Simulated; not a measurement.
## Charge state 0 of Y_Ga in GaN (F-43m)

How does the lattice of GaN (F-43m) respond to Y_Ga at charge 0, and which states lie at the filling edge? The model is a cell of 54 host atoms with 1 Ga taken out and 1 Y put in.

Calculated with an electronic-structure code; plane-wave PAW DFT, r2SCAN; relaxation and single points of a defect supercell.

### 1. The structure

The cell holds 54 atoms: 26 Ga, 27 N and 1 Y. Its edges and angles: a = 9.542 Å, b = 9.542 Å, c = 9.542 Å, α = 60.0°, β = 60.0°, γ = 60.0°. It derives from GaN (space group F-43m). Nearest the centre at fractional (0.333, 0.667, 0.667): Y35 at 0.00 Å, N30 at 1.95 Å, N18 at 1.95 Å, N34 at 1.95 Å, N36 at 1.95 Å, Ga33 at 3.18 Å, Ga17 at 3.18 Å, Ga29 at 3.18 Å.

Coordinates:

```xyz
54
Lattice="0.0000 6.7473 6.7473 6.7473 0.0000 6.7473 6.7473 6.7473 0.0000" Properties=species:S:1:pos:R:3 pbc="T T T"
Ga    0.0000    0.0000    0.0000
N     1.1245    1.1245    1.1245
Ga    2.2491    2.2491    0.0000
N     3.3736    3.3736    1.1245
Ga    4.4982    4.4982    0.0000
N     5.6227    5.6227    1.1245
Ga    2.2491    0.0000    2.2491
N     3.3736    1.1245    3.3736
Ga    4.4982    2.2491    2.2491
N     5.6227    3.3736    3.3736
Ga    6.7473    4.4982    2.2491
N     7.8718    5.6227    3.3736
Ga    4.4982    0.0000    4.4982
N     5.6227    1.1245    5.6227
Ga    6.7473    2.2491    4.4982
N     7.8718    3.3736    5.6227
Ga    8.9964    4.4982    4.4982
N    10.1209    5.6227    5.6227
Ga    0.0000    2.2491    2.2491
N     1.1245    3.3736    3.3736
Ga    2.2491    4.4982    2.2491
N     3.3736    5.6227    3.3736
Ga    4.4982    6.7473    2.2491
N     5.6227    7.8718    3.3736
Ga    2.2491    2.2491    4.4982
N     3.3736    3.3736    5.6227
Ga    4.4982    4.4982    4.4982
N     5.6227    5.6227    5.6227
Ga    6.7473    6.7473    4.4982
N     7.8718    7.8718    5.6227
Ga    4.4982    2.2491    6.7473
N     5.6227    3.3736    7.8718
Ga    6.7473    4.4982    6.7473
N     7.8718    5.6227    7.8718
Y     8.9964    6.7473    6.7473
N    10.1209    7.8718    7.8718
Ga    0.0000    4.4982    4.4982
N     1.1245    5.6227    5.6227
Ga    2.2491    6.7473    4.4982
N     3.3736    7.8718    5.6227
Ga    4.4982    8.9964    4.4982
N     5.6227   10.1209    5.6227
Ga    2.2491    4.4982    6.7473
N     3.3736    5.6227    7.8718
Ga    4.4982    6.7473    6.7473
N     5.6227    7.8718    7.8718
Ga    6.7473    8.9964    6.7473
N     7.8718   10.1209    7.8718
Ga    4.4982    4.4982    8.9964
N     5.6227    5.6227   10.1209
Ga    6.7473    6.7473    8.9964
N     7.8718    7.8718   10.1209
Ga    8.9964    8.9964    8.9964
N    10.1209   10.1209   10.1209
```

The host's dielectric constants go in as inputs: 6.00 for the electrons alone, 10.56 with the ions, computed on the host (DFPT, PBEsol, on the r2SCAN cell), and a cell off the functional's own equilibrium shifts the ionic part.

The cell's shortest repeat is 9.5 Å.

### 2. Relaxation, r2SCAN

Each atom starts 0.05 Å or so off its site in a random direction: a symmetric start keeps its symmetry, and would miss off-centre moves and Jahn–Teller distortions. Forces are taken on a 2×2×2 shifted mesh.

File q0.relax/input.yaml:

```yaml
crystal:
  lattice:
    - [0.0, 6.74729083, 6.74729083]
    - [6.74729083, 0.0, 6.74729083]
    - [6.74729083, 6.74729083, 0.0]
  atoms:
    - { symbol: Ga, position: [0.0, 0.0, 0.0] }
    - { symbol: "N", position: [0.08333333, 0.08333333, 0.08333333] }
    - { symbol: Ga, position: [0.0, 0.0, 0.33333333] }
    - { symbol: "N", position: [0.08333333, 0.08333333, 0.41666667] }
    - { symbol: Ga, position: [0.0, 0.0, 0.66666667] }
    - { symbol: "N", position: [0.08333333, 0.08333333, 0.75] }
    - { symbol: Ga, position: [0.0, 0.33333333, 0.0] }
    - { symbol: "N", position: [0.08333333, 0.41666667, 0.08333333] }
    - { symbol: Ga, position: [0.0, 0.33333333, 0.33333333] }
    - { symbol: "N", position: [0.08333333, 0.41666667, 0.41666667] }
    - { symbol: Ga, position: [0.0, 0.33333333, 0.66666667] }
    - { symbol: "N", position: [0.08333333, 0.41666667, 0.75] }
    - { symbol: Ga, position: [0.0, 0.66666667, 0.0] }
    - { symbol: "N", position: [0.08333333, 0.75, 0.08333333] }
    - { symbol: Ga, position: [0.0, 0.66666667, 0.33333333] }
    - { symbol: "N", position: [0.08333333, 0.75, 0.41666667] }
    - { symbol: Ga, position: [0.0, 0.66666667, 0.66666667] }
    - { symbol: "N", position: [0.08333333, 0.75, 0.75] }
    - { symbol: Ga, position: [0.33333333, 0.0, 0.0] }
    - { symbol: "N", position: [0.41666667, 0.08333333, 0.08333333] }
    - { symbol: Ga, position: [0.33333333, 0.0, 0.33333333] }
    - { symbol: "N", position: [0.41666667, 0.08333333, 0.41666667] }
    - { symbol: Ga, position: [0.33333333, 0.0, 0.66666667] }
    - { symbol: "N", position: [0.41666667, 0.08333333, 0.75] }
    - { symbol: Ga, position: [0.33333333, 0.33333333, 0.0] }
    - { symbol: "N", position: [0.41666667, 0.41666667, 0.08333333] }
    - { symbol: Ga, position: [0.33333333, 0.33333333, 0.33333333] }
    - { symbol: "N", position: [0.41666667, 0.41666667, 0.41666667] }
    - { symbol: Ga, position: [0.33333333, 0.33333333, 0.66666667] }
    - { symbol: "N", position: [0.41666667, 0.41666667, 0.75] }
    - { symbol: Ga, position: [0.33333333, 0.66666667, 0.0] }
    - { symbol: "N", position: [0.41666667, 0.75, 0.08333333] }
    - { symbol: Ga, position: [0.33333333, 0.66666667, 0.33333333] }
    - { symbol: "N", position: [0.41666667, 0.75, 0.41666667] }
    - { symbol: "Y", position: [0.33333333, 0.66666667, 0.66666667] }
    - { symbol: "N", position: [0.41666667, 0.75, 0.75] }
    - { symbol: Ga, position: [0.66666667, 0.0, 0.0] }
    - { symbol: "N", position: [0.75, 0.08333333, 0.08333333] }
    - { symbol: Ga, position: [0.66666667, 0.0, 0.33333333] }
    - { symbol: "N", position: [0.75, 0.08333333, 0.41666667] }
    - { symbol: Ga, position: [0.66666667, 0.0, 0.66666667] }
    - { symbol: "N", position: [0.75, 0.08333333, 0.75] }
    - { symbol: Ga, position: [0.66666667, 0.33333333, 0.0] }
    - { symbol: "N", position: [0.75, 0.41666667, 0.08333333] }
    - { symbol: Ga, position: [0.66666667, 0.33333333, 0.33333333] }
    - { symbol: "N", position: [0.75, 0.41666667, 0.41666667] }
    - { symbol: Ga, position: [0.66666667, 0.33333333, 0.66666667] }
    - { symbol: "N", position: [0.75, 0.41666667, 0.75] }
    - { symbol: Ga, position: [0.66666667, 0.66666667, 0.0] }
    - { symbol: "N", position: [0.75, 0.75, 0.08333333] }
    - { symbol: Ga, position: [0.66666667, 0.66666667, 0.33333333] }
    - { symbol: "N", position: [0.75, 0.75, 0.41666667] }
    - { symbol: Ga, position: [0.66666667, 0.66666667, 0.66666667] }
    - { symbol: "N", position: [0.75, 0.75, 0.75] }
  host:
    repeats: [3, 3, 3]
    atoms:
      - { symbol: Ga, position: [0.0, 0.0, 0.0] }
      - { symbol: "N", position: [0.25, 0.25, 0.25] }
basis:
  ecutwfc: 500
  xc_grid: 2
hamiltonian:
  xc: r2scan
  pseudopotentials: { kind: paw, paw: { folder: soft_1 } }
kpoints:
  mp_grid: { grid: [2, 2, 2], shift: [0.5, 0.5, 0.5] }
scf:
  occupations: { method: fixed }
  max_iter: 100
output:
  forces: true
  charged_corrections:
    epsilon: 6.0
    static_epsilon: 10.56
    defect_position: [0.333333, 0.666667, 0.666667]
relax:
  f_tol: 0.02
  max_steps: 80
  random_displacement: { amplitude: 0.05, seed: 8614 }
checkpoint:
  write: "../q0.relax.run"
  compress: false
  write_wavefunctions: true
  write_every: 100000
```

The run is started by

```
$ dft run input.yaml --threads 4 --pin off --max-ram 7536MiB --backend cpu --events-out ev --progress --plain --runs-dir out
```

Numbers of over 12 decimals in the logs are rounded to 6 here.

The program printed:

```text
[... repeated set-up lines and file paths are left out, and long positions are rounded to six places ...]
Engine: dft, aarch64-unknown-linux-gnu
Pseudopotentials: kind: paw
Pseudopotential: Ga, paw, valence charge 13, recommended cutoff 500 eV (meta_gga), soft_1/Ga.paw
Pseudopotential: N, paw, valence charge 5, recommended cutoff 500 eV (meta_gga), soft_1/N.paw
Pseudopotential: Y, paw, valence charge 11, recommended cutoff 500 eV (meta_gga), soft_1/Y.paw
Functional definition: r2SCAN
  parameter k0 = 0.174
  parameter k1 = 0.065
  parameter a1 = 4.9479
  exchange = r2scan_x(k0 = k0, k1 = k1, a1 = a1)
  correlation = r2scan_c
Crystal: 54 atoms, lattice volume = 614.353 Å³
Basis set: ecut = 500 eV, 15593 PW (Γ), exchange–correlation on 144×144×144 points (8 copies of the dense FFT grid, shifted against one another)
Bands: 296, of which v1, the nominal top of the filled ones, is band 242 counted from 1 (241 counted from 0)
Symmetry: 1 space group operations
k-points: 4 of 8 (time reversal used)
Non-local potential: Ga, projectors of the file, l = 0: 2, l = 1: 2, l = 2: 3, l = 3: 1
Non-local potential: N, projectors of the file, l = 0: 2, l = 1: 2, l = 2: 1
Non-local potential: Y, projectors of the file, l = 0: 3, l = 1: 2, l = 2: 2, l = 3: 1
PAW form: soft (Blöchl's): semilocal exchange-correlation on the pseudo side does not see the compensation charge
PAW frozen core: Ga, regenerated for the run's functional (the file was generated under x = pbe(κ = 0.804, μ = 0.219515), c = pbe(β = 0.066725))
PAW frozen core: N, regenerated for the run's functional (the file was generated under x = pbe(κ = 0.804, μ = 0.219515), c = pbe(β = 0.066725))
PAW frozen core: Y, regenerated for the run's functional (the file was generated under x = pbe(κ = 0.804, μ = 0.219515), c = pbe(β = 0.066725))
PAW one-centre angular grid: Ga, 590 points (default); XC on 160 Gauss nodes
PAW one-centre angular grid: N, 302 points (default); XC on 160 Gauss nodes
PAW one-centre angular grid: Y, 590 points (default); XC on 160 Gauss nodes
Initial density: superposition of atomic densities (chi_scale 0.1, normalization cell, long waves kept (reshape's long-wave potential 0.09 eV rms))
Initial wavefunctions: pseudopotential atomic-orbital guess
Functional: x = r2scan, c = r2scan; τ floored in thin density (d = 2e-4 eV/Å³)
SCF iter   1: F=—  HF=-112844.971992 eV  |F-HF|=—  |Δ(HF+E_count)|=         —  Δρ=1.18e-1  dr2=7.98e1  dr2_τ=8.66e0  ethr=3.10e-3  ⟨swp⟩=5.0  Hψ=3264  notcnv=0  defer=205
preconditioner: auto → Resta (q_TF=auto, 2.622 Å⁻¹)  ε∞=4.5  [insulator: Δε(μ)=3.182 eV  Ē_g=17.618 eV  n_scr=168 (ndim 8)  ℏωp=32.9 eV  f_vac=0.000  ε∞_Penn≈4.5]
SCF iter   2: F=—  HF=-112827.670464 eV  |F-HF|=—  |Δ(HF+E_count)|=    1.73e1  Δρ=5.27e-2  dr2=1.20e1  dr2_τ=1.09e0  ethr=3.10e-3  ⟨swp⟩=3.0  Hψ=2290  notcnv=0  defer=206
SCF iter   3: F=—  HF=-112828.110567 eV  |F-HF|=—  |Δ(HF+E_count)|=   4.40e-1  Δρ=1.76e-2  dr2=1.58e0  dr2_τ=1.37e-1  ethr=2.49e-3  ⟨swp⟩=2.5  Hψ=2169  notcnv=0  defer=206
SCF iter   4: F=—  HF=-112828.058243 eV  |F-HF|=—  |Δ(HF+E_count)|=   5.23e-2  Δρ=3.89e-3  dr2=7.67e-2  dr2_τ=6.33e-3  ethr=3.27e-4  ⟨swp⟩=2.5  Hψ=1919  notcnv=0  defer=207
SCF iter   5: F=—  HF=-112828.100599 eV  |F-HF|=—  |Δ(HF+E_count)|=   4.24e-2  Δρ=2.46e-3  dr2=2.21e-2  dr2_τ=1.22e-3  ethr=1.59e-5  ⟨swp⟩=2.2  Hψ=1944  notcnv=0  defer=208
SCF iter   6: F=—  HF=-112828.087025 eV  |F-HF|=—  |Δ(HF+E_count)|=   1.36e-2  Δρ=4.24e-4  dr2=1.19e-3  dr2_τ=7.31e-5  ethr=4.57e-6  ⟨swp⟩=2.0  Hψ=1951  notcnv=0  defer=208
SCF iter   7: F=—  HF=-112828.087014 eV  |F-HF|=—  |Δ(HF+E_count)|=   1.12e-5  Δρ=1.59e-4  dr2=1.32e-4  dr2_τ=2.17e-5  ethr=2.46e-7  ⟨swp⟩=2.0  Hψ=2160  notcnv=0  defer=208
SCF iter   8: F=—  HF=-112828.087010 eV  |F-HF|=—  |Δ(HF+E_count)|=   3.37e-6  Δρ=5.49e-5  dr2=1.59e-5  dr2_τ=1.39e-6  ethr=2.73e-8  ⟨swp⟩=2.0  Hψ=1944  notcnv=0  defer=208
SCF iter   9: F=-112828.087019 eV  HF=-112828.087021 eV  |F-HF|=1.79e-6  |Δ(HF+E_count)|=   1.10e-5  Δρ=2.17e-5  dr2=3.29e-6  dr2_τ=2.76e-7  ethr=2.07e-9  ⟨swp⟩=4.0  Hψ=3346  notcnv=0
SCF 1 converged in 9 iterations: F = -112828.087019 eV  dr2 = 3.29e-6
  greatest PAW one-centre occupation: 0.998 electrons in one spin orbital (limit 2), on the Y atom at site 34 (counted from 0), in its partial waves of l = 0
relax step   1: F+E_penalty+E_count = -112828.08701938 eV  Δ(F+E_penalty+E_count) = +0.000e0 eV  max|allowed force component| = 4.870e0 eV/Å  Δτ_max = 0.0000 Å  (9 SCF iters, dr2 threshold 1.00e-5 eV, accepted)
[... the SCF cycles and remarks between the steps are left out from here to the last step ...]
relax step   2: F+E_penalty+E_count = -112831.70559478 eV  Δ(F+E_penalty+E_count) = -3.619e0 eV  max|allowed force component| = 1.059e0 eV/Å  Δτ_max = 0.1979 Å  (6 SCF iters, dr2 threshold 1.00e-4 eV, accepted)
relax step   3: F+E_penalty+E_count = -112832.11067429 eV  Δ(F+E_penalty+E_count) = -4.051e-1 eV  max|allowed force component| = 3.296e-2 eV/Å  Δτ_max = 0.0537 Å  (6 SCF iters, dr2 threshold 7.01e-5 eV, accepted)
relax step   4: F+E_penalty+E_count = -112832.11068035 eV  Δ(F+E_penalty+E_count) = -6.060e-6 eV  max|allowed force component| = 3.299e-2 eV/Å  Δτ_max = 0.0000 Å  (4 SCF iters, accepted)
SCF iter   1: F=—  HF=-112832.111022 eV  |F-HF|=—  |Δ(HF+E_count)|=         —  Δρ=4.21e-4  dr2=4.81e-4  dr2_τ=9.76e-4  ethr=1.20e-6  ⟨swp⟩=4.0  Hψ=2664  notcnv=0  defer=208
SCF iter   2: F=—  HF=-112832.111351 eV  |F-HF|=—  |Δ(HF+E_count)|=   3.30e-4  Δρ=2.16e-4  dr2=1.13e-4  dr2_τ=3.31e-6  ethr=9.95e-8  ⟨swp⟩=2.0  Hψ=2243  notcnv=0  defer=204
SCF iter   3: F=—  HF=-112832.111348 eV  |F-HF|=—  |Δ(HF+E_count)|=   3.60e-6  Δρ=3.84e-5  dr2=9.98e-6  dr2_τ=1.55e-6  ethr=2.33e-8  ⟨swp⟩=2.0  Hψ=1955  notcnv=0  defer=193
SCF iter   4: F=—  HF=-112832.111275 eV  |F-HF|=—  |Δ(HF+E_count)|=   7.23e-5  Δρ=1.64e-5  dr2=1.59e-6  dr2_τ=2.63e-7  ethr=2.06e-9  ⟨swp⟩=2.0  Hψ=1878  notcnv=0  defer=193
SCF iter   5: F=—  HF=-112832.111275 eV  |F-HF|=—  |Δ(HF+E_count)|=   1.53e-7  Δρ=5.96e-6  dr2=2.73e-7  dr2_τ=9.00e-9  ethr=3.28e-10  ⟨swp⟩=2.0  Hψ=1922  notcnv=0  defer=193
SCF iter   6: F=-112832.111275 eV  HF=-112832.111276 eV  |F-HF|=2.03e-8  |Δ(HF+E_count)|=   1.60e-8  Δρ=2.28e-6  dr2=3.38e-8  dr2_τ=2.30e-9  ethr=2.07e-11  ⟨swp⟩=4.0  Hψ=3147  notcnv=0
SCF 5 converged in 6 iterations: F = -112832.111275 eV  dr2 = 3.38e-8
relax step   5: F+E_penalty+E_count = -112832.11127550 eV  Δ(F+E_penalty+E_count) = -5.951e-4 eV  max|allowed force component| = 1.840e-3 eV/Å  Δτ_max = 0.0028 Å  (6 SCF iters, accepted)
NSCF: frozen V_eff on 4 k-points
the band table was solved once a step of the walk had ended and its energy, with any forces and stress, was formed, with the checks that follow a solve (4691 applications of the Hamiltonian). They found nothing against the state; [...]
iter 1 solved again at ethr=7.03e-12 eV; its pass at ethr=3.10e-3 eV (dr2=3.40e-8 eV) is discarded
SCF iter   1: F=—  HF=-112832.111276 eV  |F-HF|=—  |Δ(HF+E_count)|=         —  Δρ=2.28e-6  dr2=3.38e-8  dr2_τ=2.30e-9  ethr=7.03e-12  ⟨swp⟩=1.0  Hψ=3296  notcnv=0
SCF iter   2: F=-112832.111276 eV  HF=-112832.111276 eV  |F-HF|=5.82e-11  |Δ(HF+E_count)|=   4.98e-9  Δρ=1.07e-6  dr2=8.22e-9  dr2_τ=5.00e-10  ethr=6.99e-12  ⟨swp⟩=3.0  Hψ=3118  notcnv=0
SCF 6 converged in 2 iterations: F = -112832.111276 eV  dr2 = 8.22e-9
NSCF: frozen V_eff on 4 k-points
the band table was solved once a step of the walk had ended and its energy, with any forces and stress, was formed, with the checks that follow a solve (3573 applications of the Hamiltonian). They found nothing against the state; [...]
SCF converged after 2 iterations
Free energy (F): -112832.111276 eV
Harris-Foulkes:  -112832.111276 eV  (|F-HF|=5.82e-11)
Internal energy: -112832.111276 eV  (E = F + TS)
E sigma→0 (E₀):  -112832.111276 eV
Fermi energy:    9.575798 eV
--- Per-component energies (eV) ---
  E_band       = -370.232535
  E_kinetic    = 6723.089212
  E_local      = -37513.440134  (includes V_loc(G=0)·N_el)
  E_nonlocal   = -1316.143106
  E_hartree    = 23649.359125
  E_xc         = -3254.583524
  E_vxc        = -3967.841175  (∫ρ·V_xc dr)
  E_paw        = -58639.744999  (= ΣΔE_a)
  E_vpaw       = -11811.249770  (= ΣTr[D̂ρ^β])
  E_aug_tail   = 0.000478  (compensation charges beyond the density's cutoff)
  E_vtau       = 216.634331  (kinetic-family band-sum trace: ∫τ·v_τ [+ j·A + Jᵃ·Aᵃ] dr)
  E_ewald      = -42462.716426
  E_core_change = -17.931901  (= ΣΔE_core)
  E_smearing   = -0.000000  (= −TS)
  E_closure    = -0.000000  (closes the sum)
  Σ components = -112832.111276   (vs F -112832.111276, Δ=0.00e0)
--- Forces (eV/Å), atoms counted from 1 ---
  atom   1  Ga     0.00013831     0.00008459    -0.00015041
  atom   2  N      0.00067175    -0.00047540    -0.00016733
  [... 14 atoms left out ...]
  atom  17  Ga     0.00058984    -0.00086054    -0.00063278
  atom  18  N     -0.00019614     0.00022360     0.00052410
  [... 6 atoms left out ...]
  atom  25  Ga    -0.00102316     0.00092941    -0.00058816
  [... 3 atoms left out ...]
  atom  29  Ga    -0.00071252     0.00053460    -0.00078279
  atom  30  N      0.00043540     0.00005109     0.00081158
  [... 2 atoms left out ...]
  atom  33  Ga    -0.00061694    -0.00117918     0.00000458
  atom  34  N      0.00035271     0.00024034     0.00003952
  atom  35  Y     -0.00059032    -0.00098992    -0.00171117
  atom  36  N      0.00099668     0.00071399     0.00077599
  [... 10 atoms left out ...]
  atom  47  Ga    -0.00056595     0.00059786    -0.00083200
  [... 7 atoms left out ...]
  max |Σ_I F_I| component: 6.20e-3 eV/Å
--- Band table (eV) ---
  k-point 0: bands = ["-31.4020", "-11.3167", "-11.3167", "-11.3166", [... 288 left out ...] "18.9743", "18.9744", "18.9974", "19.3533"]
  k-point 1: bands = ["-31.4020", "-11.3172", "-11.3168", "-11.3165", [... 288 left out ...] "18.7500", "18.7536", "18.8307", "19.4079"]
  [... further k-points left out ...]
--- Relaxed structure (5 steps of the walk, 5 accepted, 0 SCFs on fresh bases) ---
  F+E_penalty+E_count = -112832.11127550 eV   max|allowed force component| = 1.840e-3 eV/Å
  atoms:
    - { symbol: Ga, position: [0.000268, -0.001302, 0.000137] }
    - { symbol: N, position: [0.083782, 0.082013, 0.083447] }
    [... 14 atoms left out ...]
    - { symbol: Ga, position: [-0.004681, 0.666163, 0.667609] }
    - { symbol: N, position: [0.056754, 0.757680, 0.759131] }
    [... 6 atoms left out ...]
    - { symbol: Ga, position: [0.334295, 0.327183, 0.003604] }
    [... 3 atoms left out ...]
    - { symbol: Ga, position: [0.334302, 0.327182, 0.667607] }
    - { symbol: N, position: [0.425819, 0.388617, 0.759129] }
    [... 2 atoms left out ...]
    - { symbol: Ga, position: [0.334307, 0.666172, 0.328614] }
    - { symbol: N, position: [0.425825, 0.757693, 0.390043] }
    - { symbol: Y, position: [0.333565, 0.665426, 0.666848] }
    - { symbol: N, position: [0.425839, 0.757687, 0.759130] }
    [... 10 atoms left out ...]
    - { symbol: Ga, position: [0.670297, 0.327173, 0.667610] }
    [... 7 atoms left out ...]
```

The job ended after 5.2 min (4 threads of Arm Neoverse V1, shared host; peak memory 5.2 GiB).

The steps of the relaxation:

| step | energy less that of the first step (eV) | largest force component (eV/Å) |
| --- | --- | --- |
| 1 | 0.0000 | 4.8704 |
| 2 | -3.6186 | 1.0591 |
| 3 | -4.0237 | 0.0330 |
| 4 | -4.0237 | 0.0330 |
| 5 | -4.0243 | 0.0018 |

The atoms that moved most (Å, from the sites as typed, ahead of the random displacement, the mean shift of all atoms taken out):

| atom | dx | dy | dz | length |
| --- | --- | --- | --- | --- |
| N36 | 0.121 | 0.121 | 0.121 | 0.209 |
| N34 | -0.121 | -0.121 | 0.121 | 0.209 |
| N30 | -0.121 | 0.121 | -0.121 | 0.209 |
| N18 | 0.121 | -0.121 | -0.121 | 0.209 |
| Ga21 | -0.010 | -0.028 | 0.028 | 0.041 |
| Ga53 | 0.010 | 0.028 | 0.028 | 0.041 |
| Ga47 | -0.028 | 0.028 | -0.010 | 0.041 |
| Ga13 | 0.028 | -0.010 | -0.028 | 0.041 |

The largest force component ends at 0.0018 eV/Å, within the tolerance of 0.02 eV/Å. The energy fell by 4.02 eV, counted from the randomly displaced start.

Neighbours of Y35 at the end:

| atom | distance (Å) |
| --- | --- |
| N34 | 2.157 |
| N30 | 2.157 |
| N18 | 2.157 |
| N36 | 2.157 |
| Ga23 | 3.220 |
| Ga51 | 3.220 |
| Ga53 | 3.220 |
| Ga33 | 3.220 |
| Ga21 | 3.220 |
| Ga5 | 3.220 |
| Ga47 | 3.220 |
| Ga31 | 3.220 |
| Ga29 | 3.220 |
| Ga17 | 3.220 |
| Ga25 | 3.220 |
| Ga13 | 3.221 |

(Continued in part 2 of 2.)

[Logs are printed without paths, hosts, clocks, repeated set-up lines and the standing remarks that a program may print on its own settings, such as how far it seeks lower states.]

[Hosts, paths, dates, database ids (printed as entryN), source tags and the programs' standing remarks are cut or masked in the printed files.]

[A defect's name tells the site on which it was built; relaxed atoms can leave that site.]

[For some hosts the program warned that the k-mesh of the response run may be too coarse for force constants and the static dielectric constant; such warnings are not shown here.]
